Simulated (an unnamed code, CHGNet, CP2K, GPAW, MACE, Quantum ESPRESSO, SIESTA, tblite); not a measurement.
## Void in ZrH (64 atoms): one structure in several programs

Wanted: errors of other methods on void in ZrH (64 atoms). A plane-wave run serves as the reference.

Program: the unnamed code. Level of theory: Kohn-Sham DFT, PBE, PAW, plane waves. Results are calculated unless marked as measured.

## Step 1: The structure

The cell holds 64 atoms: 32 Zr and 32 H. Cell: a = 9.728 Å, b = 9.728 Å, c = 9.896 Å, α = 90.0°, β = 90.0°, γ = 90.0°. It derives from ZrH (P4_2/mmc (measured, COD)), repeated 3×3×2. P4_2/mmc (COD entry) ZrH (cell 3.243, 3.243, 4.948, 90, 90, 90), 3 x 3 x 2 conventional cells, the 4 Zr, 4 H nearest the centre removed; not relaxed, displaced by a Gaussian of 0.02 Å. Then every atom was moved at random, 0.03 Å r.m.s. a Cartesian component (hydrogen 0.6 of that). Nearest the centre at fractional (0.547, 0.545, 0.519): H55 at 2.75 Å, H41 at 2.82 Å, Zr62 at 3.01 Å, Zr37 at 3.10 Å, H39 at 3.12 Å, H35 at 3.23 Å, Zr43 at 3.41 Å, Zr34 at 3.50 Å.

## Step 2: Reference: unnamed code, plane waves

The PAW files are the set soft_2.

input.yaml

```yaml
crystal:
  lattice:
    - [9.7284, 0.0, 0.0]
    - [0.0, 9.7284, 0.0]
    - [0.0, 0.0, 9.896]
  atoms:
    - { symbol: Zr, position: [0.00108, 0.1586, 0.00074] }
    - { symbol: Zr, position: [0.17021, 0.0051, 0.24977] }
    - { symbol: H, position: [0.99916, 0.99909, 0.37764] }
    - { symbol: H, position: [0.99966, 0.00076, 0.12661] }
    [... 54 atom lines left out ...]
    - { symbol: Zr, position: [0.66145, 0.83329, 0.99708] }
    - { symbol: Zr, position: [0.8359, 0.66392, 0.251] }
    - { symbol: H, position: [0.66415, 0.6681, 0.12273] }
    - { symbol: Zr, position: [0.66868, 0.82994, 0.51012] }
    - { symbol: Zr, position: [0.82648, 0.67469, 0.75467] }
    - { symbol: H, position: [0.67124, 0.66921, 0.87658] }
kpoints:
  mp_grid: { grid: [1, 1, 1] }
hamiltonian:
  xc: pbe
scf:
  occupations: { method: fermi_dirac, width: 0.05 }
output:
  forces: true
  eigenvalues: true
  populations: true
  stress: true
```

Started as:

```
$ dft run input.yaml --threads 4 --pin off --max-ram 15872MiB --backend cpu --events-out ev --progress --plain --runs-dir out
```

Numbers of over 12 decimals in the logs are rounded to 6 here.

The program printed:

```text
[...]
Pseudopotentials: kind: paw
Pseudopotential: Zr, paw, valence charge 12, recommended cutoff 420 eV (normal), Zr.paw
Pseudopotential: H, paw, valence charge 1, recommended cutoff 420 eV (normal), H.paw
[... 5 lines on functional and potentials left out ...]
Crystal: 64 atoms, lattice volume = 936.575 Å³
Basis set: ecut = 420 eV, 18301 PW (Γ), exchange–correlation on 144×144×144 points (8 copies of the dense FFT grid, shifted against one another)
Bands: 272, of which v1, the nominal top of the filled ones, is band 208 counted from 1 (207 counted from 0)
Symmetry: 1 space group operations
Space group: P1 (ITA 1), of the structure as read, at distance tolerance 9.8e-5 Å
k-points: 1
[... 5 lines on functional and potentials left out ...]
Initial density: superposition of atomic densities (neutral atoms: chi_scale 0, normalization atom), corrected by the library's trained network
Initial wavefunctions: pseudopotential atomic-orbital guess
[...]
SCF iter   1: F=—  HF=-134406.523163 eV  |F-HF|=—  |Δ(HF+E_count)|=         —  Δρ=1.03e-2  dr2=2.06e0  ethr=1.77e-3  ⟨swp⟩=6.0  Hψ=1029  notcnv=0  defer=17
preconditioner: auto → LDOS  [insulator: Δε(μ)=0.116 eV  Ē_g=4.566 eV  σ=0.050 eV  W_gap=0.52  n_scr=202 (ndim 8)  ℏωp=15.3 eV  f_vac=0.026  D(μ)=32.89/eV (n_scr^D=250)  ε∞_Penn≈12.3  β→1.0]
[...]
SCF iter   9: F=—  HF=-134406.374950 eV  |F-HF|=—  |Δ(HF+E_count)|=   2.33e-8  Δρ=2.40e-6  dr2=1.46e-7  ethr=2.94e-10  ⟨swp⟩=2.0  Hψ=324  notcnv=0  defer=28
SCF iter  10: F=-134406.374950 eV  HF=-134406.374950 eV  |F-HF|=1.97e-8  |Δ(HF+E_count)|=   2.85e-9  Δρ=9.25e-7  dr2=2.68e-8  ethr=2.40e-11  ⟨swp⟩=12.0  Hψ=977  notcnv=0
SCF 1 converged in 10 iterations: F = -134406.374950 eV  dr2 = 2.68e-8
[...]
SCF converged after 10 iterations
Free energy (F): -134406.374950 eV
Harris-Foulkes:  -134406.374950 eV  (|F-HF|=1.97e-8)
Internal energy: -134406.036070 eV  (E = F + TS)
E sigma→0 (E₀):  -134406.205510 eV
Entropy (-TS):   -0.338879 eV (-5.295 meV/atom)
Fermi energy:    10.962005 eV
--- Per-component energies (eV) ---
[...]
Σ components = -134406.374950   (vs F -134406.374950, Δ=0.00e0)
--- Forces (eV/Å), atoms counted from 1 ---
  atom   1  Zr    -0.18836056     1.17289140     0.00209531
  atom   2  Zr    -0.50125788    -0.13235670     0.21419932
  atom   3  H     -0.07400180     0.03829574    -0.26241307
  atom   4  H     -0.09069801    -0.16513041     0.21426402
[...]
atom  64  H     -0.40795461    -0.28880225     0.12128981
  max |Σ_I F_I| component: 4.95e-5 eV/Å
--- Stress (GPa, compression-positive) ---
       -2.405807       0.026326      -0.291876
        0.026326      -2.042333       0.047479
       -0.291876       0.047479       0.183823
  P = ⅓ Tr σ = -1.4214 GPa (-14.214 kbar)
--- Band table (eV) ---
  k-point 0: bands = ["-38.2915", "-38.2698", "-38.1544", "-38.1067", [... 256 levels ...], "13.4891", "13.5334", "13.5762", "13.6231", "13.6742", "13.7134", "13.8526", "13.9045", "13.9167", "13.9490", "13.9805", "14.0281"]
--- Löwdin populations: 64 sites ---
  site symbol       q [e]
     0     Zr     11.7209
     1     Zr     11.7212
     2      H      1.1892
[...]
63      H      1.1971
  spilling = 0.006014 (of n_electrons = 416.000000)
```

Run time: 12 s. Hardware: 4 threads of Arm Neoverse V1, shared host; peak memory 1.1 GiB.

The run gave:

```yaml
free_energy: -134406.3749 eV
free_energy_per_atom: -2100.0996 eV/atom
scf_cycles: 10
pressure: -1.421 GPa
r_m_s_force_component: 0.3873 eV/Å
longest_force: 1.803 eV/Å
fermi_energy: 10.96 eV
levels_partly_filled_by_over_2_per_cent: 7
spilling_of_the_projection: 0.006014
```

Neighbours are counted within 2.52 Å (H-Zr).

Length of the force by element and coordination:

```csv
element,coordination,atoms,mean length of the force (eV/Å),spread,least,most
H,all,32,0.353,0.146,0.0772,0.763
H,2,1,0.0772,0,0.0772,0.0772
H,3,7,0.402,0.110,0.236,0.514
H,4,24,0.350,0.145,0.138,0.763
Zr,all,32,0.772,0.397,0.0871,1.80
Zr,2,1,0.588,0,0.588,0.588
Zr,3,7,0.677,0.386,0.295,1.50
Zr,4,24,0.808,0.402,0.0871,1.80
```

Löwdin charges by element and coordination (they lack the spilled electrons, 0.039 e an atom on average):

```
element  coordination  atoms  mean charge (e)  spread   least    most
      H           all     32           -0.187  0.0205  -0.252  -0.161
      H             2      1           -0.252       0  -0.252  -0.252
      H             3      7           -0.211  0.0083  -0.225  -0.197
      H             4     24           -0.177  0.0095  -0.196  -0.161
     Zr           all     32            0.265  0.0476   0.147   0.403
     Zr             2      1            0.177       0   0.177   0.177
     Zr             3      7            0.269   0.036   0.220   0.346
     Zr             4     24            0.267  0.0481   0.147   0.403
```

The levels nearest the highest filled one (over half full), pooled over k-points and spins:

| level less the highest filled one (eV) | occupation |
| --- | --- |
| -0.222 | 1.99 |
| -0.157 | 1.97 |
| -0.149 | 1.97 |
| -0.0435 | 1.75 |
| -0.0231 | 1.64 |
| 0 | 1.48 |
| 0.0996 | 0.563 |
| 0.149 | 0.253 |
| 0.157 | 0.221 |
| 0.193 | 0.113 |
| 0.253 | 0.036 |
| 0.294 | 0.016 |

The run ends at a pressure of -1.42 GPa, with forces up to 1.8 eV/Å.

## Step 3: The other programs

The programs:
- CHGNet: machine-learned potential, published weights.
- CP2K 2026.2: Gaussian basis with GTH pseudopotentials and a plane-wave density; labels give functional, basis (MOLOPT sets; SR short-range, UZH the newer set with its own potentials), grid cutoff/relative cutoff and solver (OT: orbital transformation; TRS4, TC2, SIGN: linear-scaling purification with its sparsity filter), or its built-in tight binding.
- MACE: machine-learned potential, published weights.
- Quantum ESPRESSO 7.5: plane waves; labels (QE) give functional, pseudopotential set and cutoffs of waves/density.
- SIESTA 5.4.2: numerical atomic orbitals, whose automatically made sets are far from complete, with PseudoDojo norm-conserving potentials that we converted to its format (checked against plane waves on the same files for H, C, O, Si, Ge and Ca alone); labels give functional, basis size, energy shift and mesh cutoff.
- tblite 0.8.0: extended tight binding, driven from Python.

All use the same cell and atoms; the electronic-structure runs use the same k-mesh, and an electronic temperature of 580 K (0.05 eV) where levels are smeared.

Differences are against the plane-wave reference, forces as r.m.s. over components; share is that over the reference's r.m.s. force, slope the least-squares factor from reference forces to these. Total energies of different programs have different zeros and aren't compared.

```
                                                                     run  Δ force, r.m.s. (meV/Å)  share (%)  slope  Δ pressure (GPa)  cores  CPU time  memory (GiB)
                                                               reference                        -          -      -                 -      4      42 s           1.1
                                                 CHGNet r2SCAN potential                      274       70.6  0.323            -0.905      -         -             -
                    CP2K LDA, DZVP-MOLOPT-SR, 600/50 Ry, diagonalisation                     57.3       14.8  0.942             -5.75      -         -             -
                 CP2K PBE+D3, DZVP-MOLOPT-SR, 600/50 Ry, diagonalisation                     18.8       4.85  0.999             -3.66      -         -             -
           CP2K PBE, DZVP-MOLOPT-SR, 300/50 Ry, diagonalisation (coarse)                     14.4       3.71  1.003            -0.621      -         -             -
           CP2K PBE, DZVP-MOLOPT-SR, 420/50 Ry, diagonalisation (coarse)                     14.3       3.70  1.003            -0.621      -         -             -
           CP2K PBE, DZVP-MOLOPT-SR, 600/30 Ry, diagonalisation (coarse)                     14.9       3.85  0.998             -0.62      -         -             -
                    CP2K PBE, DZVP-MOLOPT-SR, 600/50 Ry, diagonalisation                     14.3       3.70  1.002            -0.621      -         -             -
            CP2K PBE, SZV-MOLOPT-SR, 600/50 Ry, diagonalisation (coarse)                      209       53.9  0.838             -7.47      -         -             -
          CP2K PBE, TZV2P-MOLOPT (SR for Zr), 600/50 Ry, diagonalisation                     4.64       1.20  1.005           -0.0506      -         -             -
CP2K r2SCAN, SCAN potentials, DZVP-UZH(SCAN), 800/50 Ry, diagonalisation                     41.5       10.7  1.071             0.676      -         -             -
                                             MACE MP-0b2 small potential                      203       52.5  0.776              2.85      -         -             -
                                            MACE MP-0b3 medium potential                      182       47.0  0.743              1.15      -         -             -
                                             QE PBE, gbrv-1.5, 40/200 Ry                     1.60      0.414  0.998           -0.0623      -         -             -
                                    QE PBE, sg15-1.2, 60/240 Ry (coarse)                     1.21      0.312  1.002           -0.0953      -         -             -
                                QE PBE, sssp-1.3.0-efficiency, 45/360 Ry                     1.26      0.325  1.000            -0.116      -         -             -
                             SIESTA PBE, DZP, shift 0.01 Ry, mesh 200 Ry                     14.3       3.68  1.015             -1.68      -         -             -
                             SIESTA PBE, DZP, shift 0.01 Ry, mesh 300 Ry                     14.1       3.65  1.014             -1.68      -         -             -
                             SIESTA PBE, DZP, shift 0.02 Ry, mesh 300 Ry                     34.4       8.88  0.961             -3.81      -         -             -
                    SIESTA PBE, SZP, shift 0.01 Ry, mesh 300 Ry (coarse)                     44.7       11.5  1.056            -0.692      -         -             -
                          SIESTA PBEsol, DZP, shift 0.01 Ry, mesh 300 Ry                     35.5       9.17  0.986             -4.81      -         -             -
                                                         tblite GFN1-xTB                      268       69.2  0.655              12.5      -         -             -
```

Rows marked coarse were listed beforehand as settings not expected to be converged; some can still land near the reference.

CPU time is summed over cores on a shared host, where runs went side by side, so it is rough.

Runs without a result: GPAW PBE, LCAO dzp, h 0.2 Å (cut off at its time limit); CP2K GFN1-xTB, diagonalisation (not converged, the SCF not settling); GPAW PBE, LCAO szp(dzp), h 0.2 Å (cut off at its time limit); GPAW PBE, LCAO dzp, h 0.2 Å, other mixer settings (cut off at its time limit); GPAW PBE, LCAO dzp, h 0.22 Å (cut off at its time limit).

Mean charges by element (e), by run and scheme:

```csv
run,scheme,Zr,H
reference,Löwdin,+0.26,-0.19
"CP2K LDA, DZVP-MOLOPT-SR, 600/50 Ry, diagonalisation",Mulliken,0.00,0.00
"CP2K LDA, DZVP-MOLOPT-SR, 600/50 Ry, diagonalisation",Hirshfeld,+0.14,-0.14
"CP2K PBE+D3, DZVP-MOLOPT-SR, 600/50 Ry, diagonalisation",Mulliken,+0.04,-0.04
"CP2K PBE+D3, DZVP-MOLOPT-SR, 600/50 Ry, diagonalisation",Hirshfeld,+0.15,-0.15
"CP2K PBE, DZVP-MOLOPT-SR, 420/50 Ry, diagonalisation",Mulliken,+0.04,-0.04
"CP2K PBE, DZVP-MOLOPT-SR, 420/50 Ry, diagonalisation",Hirshfeld,+0.15,-0.15
"CP2K PBE, DZVP-MOLOPT-SR, 600/50 Ry, diagonalisation",Mulliken,+0.04,-0.04
"CP2K PBE, DZVP-MOLOPT-SR, 600/50 Ry, diagonalisation",Hirshfeld,+0.15,-0.15
"CP2K PBE, TZV2P-MOLOPT (SR for Zr), 600/50 Ry, diagonalisation",Mulliken,+0.32,-0.32
"CP2K PBE, TZV2P-MOLOPT (SR for Zr), 600/50 Ry, diagonalisation",Hirshfeld,+0.15,-0.15
"CP2K r2SCAN, SCAN potentials, DZVP-UZH(SCAN), 800/50 Ry, diagonalisation",Mulliken,+0.16,-0.16
"CP2K r2SCAN, SCAN potentials, DZVP-UZH(SCAN), 800/50 Ry, diagonalisation",Hirshfeld,+0.16,-0.16
"SIESTA PBE, DZP, shift 0.01 Ry, mesh 200 Ry",Hirshfeld,+0.15,-0.15
"SIESTA PBE, DZP, shift 0.01 Ry, mesh 300 Ry",Hirshfeld,+0.15,-0.15
"SIESTA PBE, DZP, shift 0.02 Ry, mesh 300 Ry",Hirshfeld,+0.15,-0.15
"SIESTA PBEsol, DZP, shift 0.01 Ry, mesh 300 Ry",Hirshfeld,+0.15,-0.15
tblite GFN1-xTB,Mulliken,+0.34,-0.34
```

The reference's Löwdin charges lack the electrons that the projection spills, 0.039 e an atom on average.

Within one program, basis, potentials and functional, energies share a zero. Each run against its twin at the usual cutoff or grid and solver:

| run | twin | Δ energy (meV/atom) | Δ force, r.m.s. (meV/Å) |
| --- | --- | --- | --- |
| CP2K PBE, DZVP-MOLOPT-SR, 300/50 Ry, diagonalisation | DZVP-MOLOPT-SR, 600/50 Ry, diagonalisation | -0.0035 | 0.93 |
| CP2K PBE, DZVP-MOLOPT-SR, 420/50 Ry, diagonalisation | DZVP-MOLOPT-SR, 600/50 Ry, diagonalisation | -0.0031 | 0.097 |
| CP2K PBE, DZVP-MOLOPT-SR, 600/30 Ry, diagonalisation | DZVP-MOLOPT-SR, 600/50 Ry, diagonalisation | -0.0562 | 2.81 |
| SIESTA PBE, DZP, shift 0.01 Ry, mesh 200 Ry | DZP, shift 0.01 Ry, mesh 300 Ry | -0.072 | 1.66 |

## Step 4: Summary of results

```
reference r.m.s. force component                       : 0.387 eV/Å
nearest in forces                                      : QE PBE, sg15-1.2, 60/240 Ry (coarse), 0.31 %
farthest in forces                                     : CHGNet r2SCAN potential, 71 %
```

What this shows: PBE on plane waves or a grid with other potentials, cutoffs or grids, coarse settings apart, differs from the reference by 0.32 % (QE PBE, sssp-1.3.0-efficiency, 45/360 Ry) to 0.41 % (QE PBE, gbrv-1.5, 40/200 Ry) of the r.m.s. force; this holds the reference's own error, so differences of a few per cent don't tell which side is nearer the exact PBE result (QE's 40 Ry are 544 eV, against the reference's 420 eV). The PBE runs in local orbitals, coarse settings apart, differ by 1.2 % (CP2K PBE, TZV2P-MOLOPT (SR for Zr), 600/50 Ry, diagonalisation) to 8.9 % (SIESTA PBE, DZP, shift 0.02 Ry, mesh 300 Ry); basis, grid and potentials can all enter. Tight binding differs by 69 % (tblite GFN1-xTB); it is another model, with fitted parameters of its own, and the xTB methods hold dispersion. Machine-learned potentials differ by 47 % (MACE MP-0b3 medium potential) to 71 % (CHGNet r2SCAN potential); they were trained on other programs' data, some at another functional. The reference samples few k-points for this cell, and its sampling error, which other DFT runs on the same mesh share, can be part of so large a difference. Among those trained on PBE data the slope goes as low as 0.74, with a correlation of 0.88, so directions differ as well as sizes. Rows with another functional or a dispersion term differ by 4.9 % (CP2K PBE+D3, DZVP-MOLOPT-SR, 600/50 Ry, diagonalisation) to 15 % (CP2K LDA, DZVP-MOLOPT-SR, 600/50 Ry, diagonalisation), which mixes the change of model with differences of basis and potentials, some of them made for another functional. Runs with settings chosen to be coarse differ by 0.31 % (QE PBE, sg15-1.2, 60/240 Ry) to 54 % (CP2K PBE, SZV-MOLOPT-SR, 600/50 Ry, diagonalisation), their programs' other errors included. tblite GFN1-xTB: at 69 %, too far off to be of use; its pressure misses by +12.5 GPa. In pressure, CP2K PBE, SZV-MOLOPT-SR, 600/50 Ry, diagonalisation misses by -7.5 GPa, at the same functional. Charges hang on model, scheme and program or settings: among these rows the mean for Zr runs from -0.00 to +0.34 e. In the reference: counting bands leaves a spacing of only 0.100 eV (at Γ alone), which the smearing bridges: 7 levels are partly filled by over 2 %, so a gap, if any, is small at this level. In the reference: mean Löwdin charges: H -0.19, Zr +0.26 e (they miss 0.60 % of the electrons, so they add up to more than the cell's charge). Periodic xTB results under one method name differ between programs and library versions. Machine-learned potentials mimic data converged in k, so the reference's own k-point error enters their differences. The runs have no spin polarisation, so any moments at edges, vacancies or dangling bonds can't form. The electronic-structure runs sample only Γ, in a cell whose shortest periodic width is 10 Å, which is coarse for a cell with partly filled levels.

[Also dropped from logs without a mark: logging warnings of Python, and SIESTA's first energy breakdown and zero terms.]

[Logs are printed without paths, hosts, clocks, repeated set-up lines and the standing remarks that a program may print on its own settings, such as how far it seeks lower states.]

[Hosts, paths, dates, database ids (printed as entryN), source tags and the programs' standing remarks are cut or masked in the printed files.]
